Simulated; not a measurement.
# YOF (R-3m):Y_i (8-fold void), thermodynamic levels from a 36-atom cell, part 2 of 2

Aim: at which Fermi levels does Y_i (8-fold void) in YOF (R-3m) change its charge? The model is a cell of 36 host atoms with 1 Y put in.

Place-levels on PBEsol runs: charge-transition levels and formation energies with image-charge correction and potential alignment at the atomic sites.

So far. Step 3 (Placing the levels, PBEsol): Under PBEsol the gap is 4.95 eV, (+3/+2) 2.98, (+2/+1) 3.65, (+1/0) 3.98 eV.

**4. place-levels, LDA**

Level of this step: place-levels on LDA runs: charge-transition levels and formation energies with image-charge correction and potential alignment at the atomic sites.

LDA on the same structure is run to see how far the result rests on the functional, though not on the errors that semilocal functionals share.

The input, qp1.lda/input.yaml:

```yaml
crystal:
  checkpoint: "../qp1.relax_smeared.run"
  host: checkpoint
total_charge: 1
basis:
  ecutwfc: 420
  xc_grid: 2
hamiltonian:
  xc: lda
kpoints:
  mp_grid: { grid: [1, 1, 1], shift: [0.25, 0.25, 0.25] }
scf:
  occupations: { method: fermi_dirac, width: 0.01 }
  max_iter: 80
output:
  forces: true
  eigenvalues: true
  charged_corrections:
    epsilon: [3.57, 3.57, 3.31]
    static_epsilon: [13.25, 13.25, 12.58]
    defect_position: [0.0, 0.666667, 0.0]
  eigenstates: { localisation: true }
  populations: true
  band_densities: [{ bands: [v1, v1] }, { bands: [c1, c1] }]
  write_density: true
  write_potential: true
  volumetric_format: npy
  elf: true
checkpoint:
  write: "../qp1.lda.run"
  compress: false
  write_wavefunctions: false
  write_every: 100000
```

Elapsed: 16 s, on 2 threads of Arm Neoverse V2, shared host; peak memory 0.74 GiB; 31 s of CPU time.

The input, levels.lda.yaml:

```yaml
host:
  run: host.lda.run
states: [q0_M1.lda.run, qp1.lda.run, qp2_M1.lda.run, qp3.lda.run]
geometry_from:
  q0_M1.lda.run: q0_M1.relax.run
  qp1.lda.run: qp1.relax_smeared.run
  qp2_M1.lda.run: qp2_M1.relax.run
  qp3.lda.run: qp3.relax.run
  host.lda.run: host.relax.run
chemical_potentials:
  "Y":
    energy: -3745.553766
    dataset: <sha256 of the dataset>
```

On the command line:

```sh
$ dft place-levels levels.lda.yaml -- --threads 2 --pin off --max-ram 3768MiB
```

Numbers of over 12 decimals in the logs are rounded to 6 here.

The log of the run:

```text
(+3/+2) 3.035 eV above the valence edge, 1.867 eV under the conduction edge
(+2/+1) 3.586 eV above the valence edge, 1.316 eV under the conduction edge
(+1/0) 4.024 eV above the valence edge, 0.879 eV under the conduction edge
formation energy of charge +3: -5.834 eV with the Fermi level at the valence edge
formation energy of charge +2: -2.799 eV with the Fermi level at the valence edge
formation energy of charge +1: +0.787 eV with the Fermi level at the valence edge
formation energy of charge 0: +4.811 eV with the Fermi level at the valence edge
  edges by lda, gap 4.902 eV; the host is sampled to repeats of 8.52 Å
[... the lines on each state left out ...]
```

Run time: 0.18 s. Hardware: 2 threads.

Under LDA the gap is 4.90 eV, (+3/+2) 3.04, (+2/+1) 3.59, (+1/0) 4.02 eV; the stage before (PBEsol) gave a gap of 4.95 eV and levels within 0.07 eV of these.

**5. Another choice**

A choice is tested by changing it alone.

levels.try0.yaml is levels.point.yaml with these lines changed:

```diff
+epsilon: 500.0
+static_epsilon: 500.0
```

On the command line:

```sh
$ dft place-levels levels.try0.yaml -- --threads 2 --pin off --max-ram 3768MiB
```

The log of the run:

```text
(+3/+2) 3.519 eV above the valence edge, 1.436 eV under the conduction edge
(+2/+1) 3.973 eV above the valence edge, 0.981 eV under the conduction edge
(+1/0) 4.081 eV above the valence edge, 0.874 eV under the conduction edge
formation energy of charge +3: -5.981 eV with the Fermi level at the valence edge
formation energy of charge +2: -2.462 eV with the Fermi level at the valence edge
formation energy of charge +1: +1.512 eV with the Fermi level at the valence edge
formation energy of charge 0: +5.592 eV with the Fermi level at the valence edge
  edges by pbesol, gap 4.955 eV; the host is sampled to repeats of 8.52 Å
[... the lines on each state left out ...]
```

Run time: 0.17 s. Hardware: 2 threads of Arm Neoverse V2, shared host.

The change: a very large dielectric constant, which removes the point-charge term and changes the alignment.

Levels in eV above the valence top; the changed ones are not the defect's:

```csv
,gap (eV),(+3/+2),(+2/+1),(+1/0)
changed,4.95,3.52,3.97,4.08
as set up,4.95,2.98,3.65,3.98
```

The largest shift is 0.54 eV.

**6. Another choice**

In this try the input is made faulty on purpose, to show what that does.

Another version of the file is tried.

levels.try1.yaml is levels.point.yaml with these lines changed:

```diff
-  "Y":
-    energy: -3795.069672
-    dataset: <sha256 of the dataset>
+  "Y": -3795.069672
```

On the command line:

```sh
$ dft place-levels levels.try1.yaml -- --threads 2 --pin off --max-ram 3768MiB
```

The log of the run:

```text
Error: YAML parse error: error: line 11 column 3: chemical_potentials.Y: expected a mapping of `energy` and `dataset` (the content sha256 that the runs behind the energy print of the element's pseudopotential file), got a number
  --> <input>:11:3
   |
 9 |   host.point.run: host.relax.run
10 | chemical_potentials:
11 |   "Y": -3795.069672
   |   ^ chemical_potentials.Y: expected a mapping of `energy` and `dataset` (the content sha256 that the runs behind the energy print of the element's pseudopotential file), got a number
```

It took 0.01 s on 2 threads of Arm Neoverse V2, shared host.

The change: chemical potentials as bare numbers.

The command refused this file.

**7. Side by side**

Levels between neighbouring charges, in eV above each run's own valence top:

```
                                     gap (eV)  (+3/+2)  (+2/+1)  (+1/0)  CPU time a state at this stage (restarts are quicker than cold starts)
                  PBEsol, (¼, ¼, ¼)      4.95     2.98     3.65    3.98                                                                    40 s
LDA on PBEsol structures, (¼, ¼, ¼)      4.90     3.04     3.59    4.02                                                                    64 s
```

**8. Results**

- gap of the host: 4.95 eV (PBEsol)
- level (plus 3/plus 2): 2.98 eV above the valence top
- level (plus 2/plus 1): 3.65 eV above the valence top
- level (plus 1/0): 3.98 eV above the valence top
- lowest of the charges placed, just above the valence top (0.02 eV): +3
- lowest of the charges placed, just below the conduction bottom (0.02 eV): 0
- lowest formation energy at mid-gap of the charges run, elemental references: 2.41 eV

What this shows: Of the charges placed (0, +1, +2 and +3), the lowest changes at 2.98 eV (+3/+2), 3.65 eV (+2/+1) and 3.98 eV (+1/0) above the valence top, in a gap of 4.95 eV. Charges above +3 and below 0 were not placed, so these runs say nothing of levels that involve them. States placed: +3 at 0 μB; +2 at 1 μB; +1 at 0 μB; 0 at 1 μB. Other spin states or structures, where not listed, weren't placed. Corrections reach 3.4 eV, so the cell is small for these charges and their levels are rough. Charge +1 ran without spin polarisation alone, with filled and empty levels under 1 eV apart; a triplet, if lower, would move its levels. The program doubts the alignment of potentials for at least one state, a sign that the cell is small. Keep in mind: one k-point off the zone centre stands for the whole zone; the images are only 6.6 Å apart; PBEsol makes the gap too small and tends to spread out bound carriers; where a gas molecule sets a chemical potential or the host's formation energy, its binding is uncorrected.

[Logs are printed without paths, hosts, clocks, repeated set-up lines and the standing remarks that a program may print on its own settings, such as how far it seeks lower states.]

[Hosts, paths, dates, database ids (printed as entryN), source tags and the programs' standing remarks are cut or masked in the printed files.]

[Where a table of states has a column of steps, it counts the stored structures, which are thinned; the runs took as many ionic steps or more.]

[A defect's name tells the site on which it was built; relaxed atoms can leave that site.]

[For some hosts the program warned that the k-mesh of the response run may be too coarse for force constants and the static dielectric constant; such warnings are not shown here.]
